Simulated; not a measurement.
# BaTe: band edges against volume, part 2 of 3

How does the volume move the gap of BaTe? The cell was relaxed beforehand at this level; its volume lies 11.1 % over that of the starting entry.

DFT PBE, scalar-relativistic, plane waves, PAW.

So far, gap on the ground-state mesh (eV): step 2 (tight relaxation) 1.66; step 3 (another volume, V/V0 1.06) 1.75.

The database entry behind the starting cell differs from later determinations by our own check (about 2.5 % short), so it need not match the best structure at ambient conditions.

**5. Curvature at the band edges, V/V0 1.06**

Central differences along 13 directions give the curvature at each extremum. Two step lengths are used, which the caption names.

input.yaml reads:

```yaml
crystal:
  lattice:
    - [0.0, 3.601533454, 3.601533454]
    - [3.601533454, 0.0, 3.601533454]
    - [3.601533454, 3.601533454, 0.0]
  atoms:
    - { symbol: Ba, position: [0.0, 0.0, 0.0] }
    - { symbol: Te, position: [0.5, 0.5, 0.5] }
kpoints:
  mp_grid: { grid: [8, 8, 8] }
hamiltonian:
  xc: pbe
scf:
  occupations: { method: gaussian, width: 0.01 }
  n_extra_bands: 8
output:
  eigenvalues: true
  eigenstates:
    kpoints:
      - [0.0, -0.5, -0.5]
      - [0.0, -0.495414385, -0.495414385]
      - [0.004585615, -0.5, -0.495414385]
      - [0.004585615, -0.495414385, -0.5]
      - [0.003242519, -0.496757481, -0.493514961]
      - [-0.003242519, -0.496757481, -0.5]
      - [0.003242519, -0.493514961, -0.496757481]
      - [-0.003242519, -0.5, -0.496757481]
      [... 151 more points cut here ...]
checkpoint:
  read: start.run
  write: ck
  compress: false
  write_wavefunctions: false
  write_every: 100000
```

Started as:

```
dft run input.yaml --threads 4 --pin off --max-ram 8192MiB --backend cpu --events-out ev --progress --plain --runs-dir out
```

Numbers of over 12 decimals in the logs are rounded to 6 here.

Output:

```text
[...]
Crystal: 2 atoms, lattice volume = 93.431 Å³
Basis set: ecut = 420 eV, 1837 PW (Γ)
Bands: 21, of which v1, the nominal top of the filled ones, is band 13 counted from 1 (12 counted from 0)
Symmetry: 48 space group operations
[...]
k-points: 29 of 512
[...]
SCF iter   3: F=-12933.112550 eV  HF=-12933.112550 eV  |F-HF|=0.00e0  |Δ(HF+E_count)|=  6.51e-10  Δρ=8.22e-7  dr2=4.33e-10  ethr=5.53e-12  ⟨swp⟩=1.0  Hψ=1638  notcnv=0
SCF 1 converged in 3 iterations: F = -12933.112550 eV  dr2 = 4.33e-10
[...]
SCF converged after 3 iterations
Free energy (F): -12933.112550 eV
[...]
Internal energy: -12933.112550 eV  (E = F + TS)
E sigma→0 (E₀):  -12933.112550 eV
Fermi energy:    6.423641 eV
[...]
--- Band table (eV; the first three rows and the last of 29) ---
  k-point 0: bands = [... 9 lower, -3.7746, 5.5462, 5.5462, 5.5462, 8.1946, 8.5779, 8.5779, 8.5779, ... 4 higher]
  k-point 1: bands = [... 9 lower, -3.6959, 5.0962, 5.3641, 5.3641, 8.4998, 8.7478, 8.7478, 8.8885, ... 4 higher]
  k-point 2: bands = [... 9 lower, -3.5098, 4.3494, 5.0117, 5.0117, 8.6700, 9.2040, 9.2040, 10.0192, ... 4 higher]
  k-point 28: bands = [... 9 lower, -3.4627, 4.4576, 4.7037, 4.7037, 9.0399, 9.0399, 10.1740, 10.4028, ... 4 higher]
```

Run time: 4.7 s. Hardware: 4 threads of Intel Xeon Platinum 8488C (Sapphire Rapids), shared host; peak memory 0.54 GiB; 17 s of CPU time.

Numbers from this step:

```
gap                             : 1.755 eV
least direct gap at the extrema : 2.108 eV
```

Principal masses from central differences at 0.008 and 0.03 1/Å; none where several bands meet, where no mass tensor could be fitted or where the gap at the point is too small for a parabola. Band extrema:

```
      band  point  k1    k2    k3  valleys in the zone  degeneracy  E - E_VBM (eV)  direct gap there (eV)  m1 (m_e)  m2 (m_e)  m3 (m_e)  DOS mass of one valley (m_e)  conductivity mass (m_e)  non-parabolicity (1/eV)
conduction      X   0  -0.5  -0.5                    3           1           1.755                  2.108     0.299     0.299      1.35                         0.494                    0.404                        -
conduction      Γ   0     0     0                    1           1           2.648                  2.648     0.209     0.209     0.209                         0.209                    0.209                        -
   valence      Γ   0     0     0                    1           3               0                  2.648         -         -         -                             -                        -                        -
```

Cartesian directions of the cell. Directional masses, by row:

| band | point | branch from the edge | offset from the edge (eV) | m along 100 (m_e) | m along 010 (m_e) | m along 001 (m_e) | m along 110 (m_e) | m along 101 (m_e) | m along 011 (m_e) | m along 111 (m_e) |
| --- | --- | --- | --- | --- | --- | --- | --- | --- | --- | --- |
| conduction | X | 1 | 0 | 1.35 | 0.299 | 0.299 | 0.489 | 0.489 | 0.299 | 0.404 |
| conduction | Γ | 1 | 0 | 0.209 | 0.209 | 0.209 | 0.209 | 0.209 | 0.209 | 0.209 |
| valence | Γ | 1 | 0 | 1.41 | 1.41 | 1.41 | 1.41 | 1.41 | 1.41 | 0.655 |
| valence | Γ | 2 | 0 | 1.41 | 1.41 | 1.41 | 0.515 | 0.515 | 0.515 | 0.655 |
| valence | Γ | 3 | 0 | 0.172 | 0.172 | 0.172 | 0.218 | 0.218 | 0.218 | 0.239 |

Band alignment, in eV, zero at the valence-band maximum:

```csv
,energy (eV)
conduction X,1.75
conduction Γ,2.65
valence Γ,0.00
valence Γ,0.00
valence Γ,0.00
```

At V/V0 = 1.06 the gap is 1.75 eV, from Γ to X.

**6. Another volume, V/V0 1.03**

The next volume of the series.

The cell differs from the one that the last finished run ended in (a 5.093 → 5.045 Å, b 5.093 → 5.045 Å, c 5.093 → 5.045 Å).

input.yaml reads:

```yaml
crystal:
  lattice:
    - [0.0, 3.5672310511, 3.5672310511]
    - [3.5672310511, 0.0, 3.5672310511]
    - [3.5672310511, 3.5672310511, 0.0]
  atoms:
    - { symbol: Ba, position: [0.0, 0.0, 0.0] }
    - { symbol: Te, position: [0.5, 0.5, 0.5] }
kpoints:
  mp_grid: { grid: [8, 8, 8] }
hamiltonian:
  xc: pbe
scf:
  occupations: { method: gaussian, width: 0.02 }
output:
  forces: true
  stress: true
  eigenvalues: true
```

Output:

```text
[...]
Crystal: 2 atoms, lattice volume = 90.787 Å³
Basis set: ecut = 420 eV, 1807 PW (Γ), exchange–correlation on 72×72×72 points (8 copies of the dense FFT grid, shifted against one another)
Bands: 17, of which v1, the nominal top of the filled ones, is band 13 counted from 1 (12 counted from 0)
Symmetry: 48 space group operations
[...]
k-points: 29 of 512
[...]
P = ⅓ Tr σ = -0.7928 GPa (-7.928 kbar)
--- Band table (eV; the first three rows and the last of 29) ---
  k-point 0: bands = [... 9 lower, -3.5548, 5.8194, 5.8194, 5.8194, 8.5756, 8.8474, 8.8474, 8.8474]
  k-point 1: bands = [... 9 lower, -3.4656, 5.3555, 5.6261, 5.6261, 8.8033, 9.0232, 9.0232, 9.2497]
  k-point 2: bands = [... 9 lower, -3.2564, 4.5830, 5.2551, 5.2551, 8.9579, 9.4952, 9.4952, 10.4256]
  k-point 28: bands = [... 9 lower, -3.2134, 4.6865, 4.9610, 4.9610, 9.3287, 9.3287, 10.5358, 10.7888]
[key lines of the parts left out:]
SCF converged after 6 iterations
Free energy (F): -12933.131336 eV
Fermi energy:    6.673194 eV
```

The job ended after 1.3 s (4 threads; peak memory 0.52 GiB).

The run ends at a pressure of -0.79 GPa.

**7. Band mesh and path, V/V0 1.03**

input.yaml, the sections that differ from step 6:

```yaml
kpoints:
  mp_grid: { grid: [8, 8, 8] }
  band_path:
    path:
      - [[0.0, 0.0, 0.0], [0.5, 0.0, 0.5], [0.625, 0.25, 0.625]]
      - [[0.375, 0.375, 0.75], [0.0, 0.0, 0.0], [0.5, 0.5, 0.5], [0.5, 0.25, 0.75], [0.5, 0.0, 0.5]]
    npoints: 8
scf:
  occupations: { method: gaussian, width: 0.01 }
  n_extra_bands: 8
output:
  eigenvalues: true
  boltztrap: { nscf_kmesh: [12, 12, 12] }
checkpoint:
  read: start.run
  write: ck
  compress: false
  write_wavefunctions: false
  write_every: 100000
# crystal, hamiltonian: as in step 6
```

Output:

```text
[...]
Crystal: 2 atoms, lattice volume = 90.787 Å³
Basis set: ecut = 420 eV, 1807 PW (Γ)
Bands: 21, of which v1, the nominal top of the filled ones, is band 13 counted from 1 (12 counted from 0)
Symmetry: 48 space group operations
[...]
k-points: 29 of 512
[...]
--- Band table (eV; the first three rows and the last of 29) ---
  k-point 0: bands = [... 9 lower, -3.5550, 5.8192, 5.8192, 5.8192, 8.5755, 8.8474, 8.8474, 8.8474, ... 4 higher]
  k-point 1: bands = [... 9 lower, -3.4658, 5.3553, 5.6259, 5.6259, 8.8033, 9.0233, 9.0233, 9.2496, ... 4 higher]
  k-point 2: bands = [... 9 lower, -3.2566, 4.5829, 5.2549, 5.2549, 8.9579, 9.4952, 9.4952, 10.4256, ... 4 higher]
  k-point 28: bands = [... 9 lower, -3.2136, 4.6864, 4.9609, 4.9609, 9.3288, 9.3288, 10.5358, 10.7888, ... 4 higher]
[key lines of the parts left out:]
SCF converged after 3 iterations
Free energy (F): -12933.131348 eV
Fermi energy:    6.673120 eV
```

The job ended after 3.1 s (4 threads; peak memory 0.54 GiB; 10 s of CPU time).

**8. Curvature at the band edges, V/V0 1.03**

input.yaml, the sections that differ from step 7:

```yaml
kpoints:
  mp_grid: { grid: [8, 8, 8] }
output:
  eigenvalues: true
  eigenstates:
    kpoints:
      - [0.0, -0.5, -0.5]
      - [0.0, -0.49545806, -0.49545806]
      - [0.00454194, -0.5, -0.49545806]
      - [0.00454194, -0.49545806, -0.5]
      - [0.003211636, -0.496788364, -0.493576727]
      - [-0.003211636, -0.496788364, -0.5]
      - [0.003211636, -0.493576727, -0.496788364]
      - [-0.003211636, -0.5, -0.496788364]
      [... 98 more points cut here ...]
# crystal, hamiltonian, scf, checkpoint: as in step 7
```

Output:

```text
[...]
Crystal: 2 atoms, lattice volume = 90.787 Å³
Basis set: ecut = 420 eV, 1807 PW (Γ)
Bands: 21, of which v1, the nominal top of the filled ones, is band 13 counted from 1 (12 counted from 0)
Symmetry: 48 space group operations
[...]
k-points: 29 of 512
[...]
--- Band table (eV; the first three rows and the last of 29) ---
  k-point 0: bands = [... 9 lower, -3.5550, 5.8192, 5.8192, 5.8192, 8.5755, 8.8474, 8.8474, 8.8474, ... 4 higher]
  k-point 1: bands = [... 9 lower, -3.4658, 5.3553, 5.6259, 5.6259, 8.8033, 9.0233, 9.0233, 9.2496, ... 4 higher]
  k-point 2: bands = [... 9 lower, -3.2566, 4.5829, 5.2549, 5.2549, 8.9579, 9.4952, 9.4952, 10.4256, ... 4 higher]
  k-point 28: bands = [... 9 lower, -3.2136, 4.6864, 4.9609, 4.9609, 9.3288, 9.3288, 10.5358, 10.7888, ... 4 higher]
[key lines of the parts left out:]
SCF converged after 3 iterations
Free energy (F): -12933.131348 eV
Fermi energy:    6.673120 eV
```

Elapsed: 3.1 s, on 4 threads; peak memory 0.53 GiB.

Principal masses from central differences at 0.008 and 0.03 1/Å; none where several bands meet, where no mass tensor could be fitted or where the gap at the point is too small for a parabola. Band extrema:

```csv
band,point,k1,k2,k3,valleys in the zone,degeneracy,E - E_VBM (eV),direct gap there (eV),m1 (m_e),m2 (m_e),m3 (m_e),DOS mass of one valley (m_e),conductivity mass (m_e),non-parabolicity (1/eV)
conduction,X,0,-0.5,-0.5,3,1,1.708,2.062,0.29,0.29,1.34,0.483,0.393,-
valence,Γ,0,0,0,1,3,0,2.756,-,-,-,-,-,-
```

At V/V0 = 1.03 the gap is 1.71 eV, from Γ to X, against 1.75 eV (Γ to X) at 1.06.

**9. Another volume, V/V0 0.97**

The next volume of the series.

The cell differs from the one that the last finished run ended in (a 5.045 → 4.945 Å, b 5.045 → 4.945 Å, c 5.045 → 4.945 Å).

input.yaml reads:

```yaml
crystal:
  lattice:
    - [0.0, 3.4965741529, 3.4965741529]
    - [3.4965741529, 0.0, 3.4965741529]
    - [3.4965741529, 3.4965741529, 0.0]
  atoms:
    - { symbol: Ba, position: [0.0, 0.0, 0.0] }
    - { symbol: Te, position: [0.5, 0.5, 0.5] }
kpoints:
  mp_grid: { grid: [8, 8, 8] }
hamiltonian:
  xc: pbe
scf:
  occupations: { method: gaussian, width: 0.02 }
output:
  forces: true
  stress: true
  eigenvalues: true
```

Output:

```text
[...]
Crystal: 2 atoms, lattice volume = 85.498 Å³
Basis set: ecut = 420 eV, 1687 PW (Γ), exchange–correlation on 72×72×72 points (8 copies of the dense FFT grid, shifted against one another)
Bands: 17, of which v1, the nominal top of the filled ones, is band 13 counted from 1 (12 counted from 0)
Symmetry: 48 space group operations
[...]
k-points: 29 of 512
[...]
P = ⅓ Tr σ = 0.9310 GPa (9.310 kbar)
--- Band table (eV; the first three rows and the last of 29) ---
  k-point 0: bands = [... 9 lower, -3.0743, 6.4194, 6.4194, 6.4194, 9.4133, 9.4292, 9.4292, 9.4292]
  k-point 1: bands = [... 9 lower, -2.9578, 5.9254, 6.2005, 6.2005, 9.4285, 9.6177, 9.6177, 10.0742]
  k-point 2: bands = [... 9 lower, -2.6913, 5.0972, 5.7876, 5.7876, 9.5769, 10.1233, 10.1233, 11.3189]
  k-point 28: bands = [... 9 lower, -2.6618, 5.1886, 5.5324, 5.5324, 9.9533, 9.9533, 11.3223, 11.6288]
[key lines of the parts left out:]
SCF converged after 6 iterations
Free energy (F): -12933.130578 eV
Fermi energy:    7.217404 eV
```

The job ended after 1.2 s (4 threads; peak memory 0.53 GiB).

The run ends at a pressure of 0.93 GPa.

**10. Band mesh and path, V/V0 0.97**

input.yaml, the sections that differ from step 9:

```yaml
kpoints:
  mp_grid: { grid: [8, 8, 8] }
  band_path:
    path:
      - [[0.0, 0.0, 0.0], [0.5, 0.0, 0.5], [0.625, 0.25, 0.625]]
      - [[0.375, 0.375, 0.75], [0.0, 0.0, 0.0], [0.5, 0.5, 0.5], [0.5, 0.25, 0.75], [0.5, 0.0, 0.5]]
    npoints: 8
scf:
  occupations: { method: gaussian, width: 0.01 }
  n_extra_bands: 8
output:
  eigenvalues: true
  boltztrap: { nscf_kmesh: [12, 12, 12] }
checkpoint:
  read: start.run
  write: ck
  compress: false
  write_wavefunctions: false
  write_every: 100000
# crystal, hamiltonian: as in step 9
```

Output:

```text
[...]
Crystal: 2 atoms, lattice volume = 85.498 Å³
Basis set: ecut = 420 eV, 1687 PW (Γ)
Bands: 21, of which v1, the nominal top of the filled ones, is band 13 counted from 1 (12 counted from 0)
Symmetry: 48 space group operations
[...]
k-points: 29 of 512
[...]
--- Band table (eV; the first three rows and the last of 29) ---
  k-point 0: bands = [... 9 lower, -3.0742, 6.4194, 6.4194, 6.4194, 9.4133, 9.4292, 9.4292, 9.4292, ... 4 higher]
  k-point 1: bands = [... 9 lower, -2.9578, 5.9254, 6.2005, 6.2005, 9.4285, 9.6177, 9.6177, 10.0742, ... 4 higher]
  k-point 2: bands = [... 9 lower, -2.6913, 5.0972, 5.7876, 5.7876, 9.5769, 10.1233, 10.1233, 11.3189, ... 4 higher]
  k-point 28: bands = [... 9 lower, -2.6618, 5.1886, 5.5324, 5.5324, 9.9533, 9.9533, 11.3223, 11.6288, ... 4 higher]
[key lines of the parts left out:]
SCF converged after 3 iterations
Free energy (F): -12933.130588 eV
Fermi energy:    7.217409 eV
```

It took 3.4 s on 4 threads; peak memory 0.52 GiB; 11 s of CPU time.

The electronic bands at the labelled points (eV, zero at the Fermi level of the run; v1 is the highest filled band, c1 the lowest empty one):

| point | v3 | v2 | v1 | c1 | c2 | c3 | c4 |
| --- | --- | --- | --- | --- | --- | --- | --- |
| Γ | -0.80 | -0.80 | -0.80 | 2.20 | 2.21 | 2.21 | 2.21 |
| halfway | -2.26 | -1.08 | -1.08 | 1.35 | 3.04 | 3.21 | 3.79 |
| X | -1.87 | -1.15 | -1.15 | 0.80 | 3.73 | 3.94 | 4.89 |
| halfway | -1.85 | -1.46 | -1.27 | 1.11 | 4.04 | 4.32 | 4.78 |
| U | -2.01 | -1.80 | -1.53 | 1.82 | 4.21 | 4.42 | 4.45 |
| jump to K | -2.01 | -1.80 | -1.53 | 1.82 | 4.21 | 4.42 | 4.45 |
| halfway | -2.37 | -1.67 | -1.30 | 2.57 | 2.85 | 3.17 | 3.79 |
| Γ | -0.80 | -0.80 | -0.80 | 2.20 | 2.21 | 2.21 | 2.21 |
| halfway | -2.12 | -1.43 | -1.43 | 2.36 | 2.91 | 2.91 | 4.10 |
| L | -2.97 | -1.87 | -1.87 | 3.35 | 4.05 | 4.19 | 4.19 |
| halfway | -2.56 | -1.77 | -1.75 | 2.92 | 3.20 | 4.49 | 4.70 |
| W | -2.03 | -1.69 | -1.69 | 2.74 | 2.74 | 4.11 | 4.41 |
| halfway | -1.83 | -1.63 | -1.39 | 1.41 | 3.91 | 4.24 | 4.68 |
| X | -1.87 | -1.15 | -1.15 | 0.80 | 3.73 | 3.94 | 4.89 |

The electronic bands as a text plot (rows in eV, shown from -3.0 to 5.5 only):

```
    5.3 |+   +            + ++  +     ++              +
    5.0 |         ++++++ ++     +            ++        ++++++++++
    4.6 |              ++++   ++ ++          +++    ++++++ ++++
    4.3 |       ++     +++++  ++ ++         +   ++++++  +++  + +
    3.9 |  ++ ++   +++++   +++  +               +++++      ++++++
    3.6 |       ++++++      ++++   ++      +   +     +      +
    3.2 | +  +++++          +++++++  +   ++  ++ +++++++    +
    2.8 |+++++                +++++++++++++ +  +      +++++
    2.5 | +++              +    ++++++  +++++++            +
    2.1 |++                        +++++++++                +
    1.8 |  +++           ++
    1.4 |     ++                                             +
    1.1 |       +++    ++                                     ++
    0.7 |          ++++                                         +
    0.4 |
    0.0 |
   -0.3 |
   -0.7 |**                          ***
   -1.0 | *************          *****  ***                     *
   -1.4 |             *****   *******    ****               ****
   -1.7 |  **        ************          * ********************
   -2.1 |    ***  ***     *      **         *           *****
   -2.4 |       **         ******            **       **
   -2.8 |                                      *******
         Γ           X  U|K            Γ         L        W     X
```

On this path the gap is indirect, 1.60 eV, with the valence top at Γ and the conduction bottom at X. The least direct gap is 1.95 eV.

**11. Curvature at the band edges, V/V0 0.97**

input.yaml, the sections that differ from step 10:

```yaml
kpoints:
  mp_grid: { grid: [8, 8, 8] }
output:
  eigenvalues: true
  eigenstates:
    kpoints:
      - [0.0, -0.5, -0.5]
      - [0.0, -0.495548024, -0.495548024]
      - [0.004451976, -0.5, -0.495548024]
      - [0.004451976, -0.495548024, -0.5]
      - [0.003148023, -0.496851977, -0.493703954]
      - [-0.003148023, -0.496851977, -0.5]
      - [0.003148023, -0.493703954, -0.496851977]
      - [-0.003148023, -0.5, -0.496851977]
      [... 98 more points cut here ...]
# crystal, hamiltonian, scf, checkpoint: as in step 10
```

Output:

```text
[...]
Crystal: 2 atoms, lattice volume = 85.498 Å³
Basis set: ecut = 420 eV, 1687 PW (Γ)
Bands: 21, of which v1, the nominal top of the filled ones, is band 13 counted from 1 (12 counted from 0)
Symmetry: 48 space group operations
[...]
k-points: 29 of 512
[...]
--- Band table (eV; the first three rows and the last of 29) ---
  k-point 0: bands = [... 9 lower, -3.0742, 6.4194, 6.4194, 6.4194, 9.4133, 9.4292, 9.4292, 9.4292, ... 4 higher]
  k-point 1: bands = [... 9 lower, -2.9578, 5.9254, 6.2005, 6.2005, 9.4285, 9.6177, 9.6177, 10.0742, ... 4 higher]
  k-point 2: bands = [... 9 lower, -2.6913, 5.0972, 5.7876, 5.7876, 9.5769, 10.1233, 10.1233, 11.3189, ... 4 higher]
  k-point 28: bands = [... 9 lower, -2.6618, 5.1886, 5.5324, 5.5324, 9.9533, 9.9533, 11.3223, 11.6288, ... 4 higher]
[key lines of the parts left out:]
SCF converged after 3 iterations
Free energy (F): -12933.130588 eV
Fermi energy:    7.217409 eV
```

The job ended after 3.7 s (4 threads; peak memory 0.52 GiB; 13 s of CPU time).

At V/V0 = 0.97 the gap is 1.60 eV, from Γ to X, against 1.71 eV (Γ to X) at 1.03.

**12. Another volume, V/V0 0.94**

The next volume of the series.

The cell differs from the one that the last finished run ended in (a 4.945 → 4.893 Å, b 4.945 → 4.893 Å, c 4.945 → 4.893 Å).

input.yaml reads:

```yaml
crystal:
  lattice:
    - [0.0, 3.4601488565, 3.4601488565]
    - [3.4601488565, 0.0, 3.4601488565]
    - [3.4601488565, 3.4601488565, 0.0]
  atoms:
    - { symbol: Ba, position: [0.0, 0.0, 0.0] }
    - { symbol: Te, position: [0.5, 0.5, 0.5] }
kpoints:
  mp_grid: { grid: [8, 8, 8] }
hamiltonian:
  xc: pbe
scf:
  occupations: { method: gaussian, width: 0.02 }
output:
  forces: true
  stress: true
  eigenvalues: true
```

Output:

```text
[...]
Crystal: 2 atoms, lattice volume = 82.854 Å³
Basis set: ecut = 420 eV, 1639 PW (Γ), exchange–correlation on 72×72×72 points (8 copies of the dense FFT grid, shifted against one another)
Bands: 17, of which v1, the nominal top of the filled ones, is band 13 counted from 1 (12 counted from 0)
Symmetry: 48 space group operations
[...]
k-points: 29 of 512
[...]
P = ⅓ Tr σ = 2.0260 GPa (20.260 kbar)
--- Band table (eV; the first three rows and the last of 29) ---
  k-point 0: bands = [... 9 lower, -2.8102, 6.7502, 6.7502, 6.7502, 9.7441, 9.7441, 9.7441, 9.8748]
  k-point 1: bands = [... 9 lower, -2.6760, 6.2397, 6.5165, 6.5165, 9.7578, 9.9395, 9.9395, 10.5375]
  k-point 2: bands = [... 9 lower, -2.3741, 5.3810, 6.0800, 6.0800, 9.9109, 10.4631, 10.4631, 11.8105]
  k-point 28: bands = [... 9 lower, -2.3548, 5.4649, 5.8507, 5.8507, 10.2920, 10.2920, 11.7510, 12.0868]
[key lines of the parts left out:]
SCF converged after 6 iterations
Free energy (F): -12933.106420 eV
Fermi energy:    7.515094 eV
```

Run time: 1.4 s. Hardware: 4 threads; peak memory 0.53 GiB; 3.9 s of CPU time.

The run ends at a pressure of 2.03 GPa.

(Part 2 of 3 ends here.)

[Launcher and loader lines and one remark on files are left out of these logs.]

[Logs are printed without paths, hosts, clocks, repeated set-up lines and the standing remarks that a program may print on its own settings, such as how far it seeks lower states.]

[Hosts, paths, dates, database ids (printed as entryN), source tags and the programs' standing remarks are cut or masked in the printed files.]
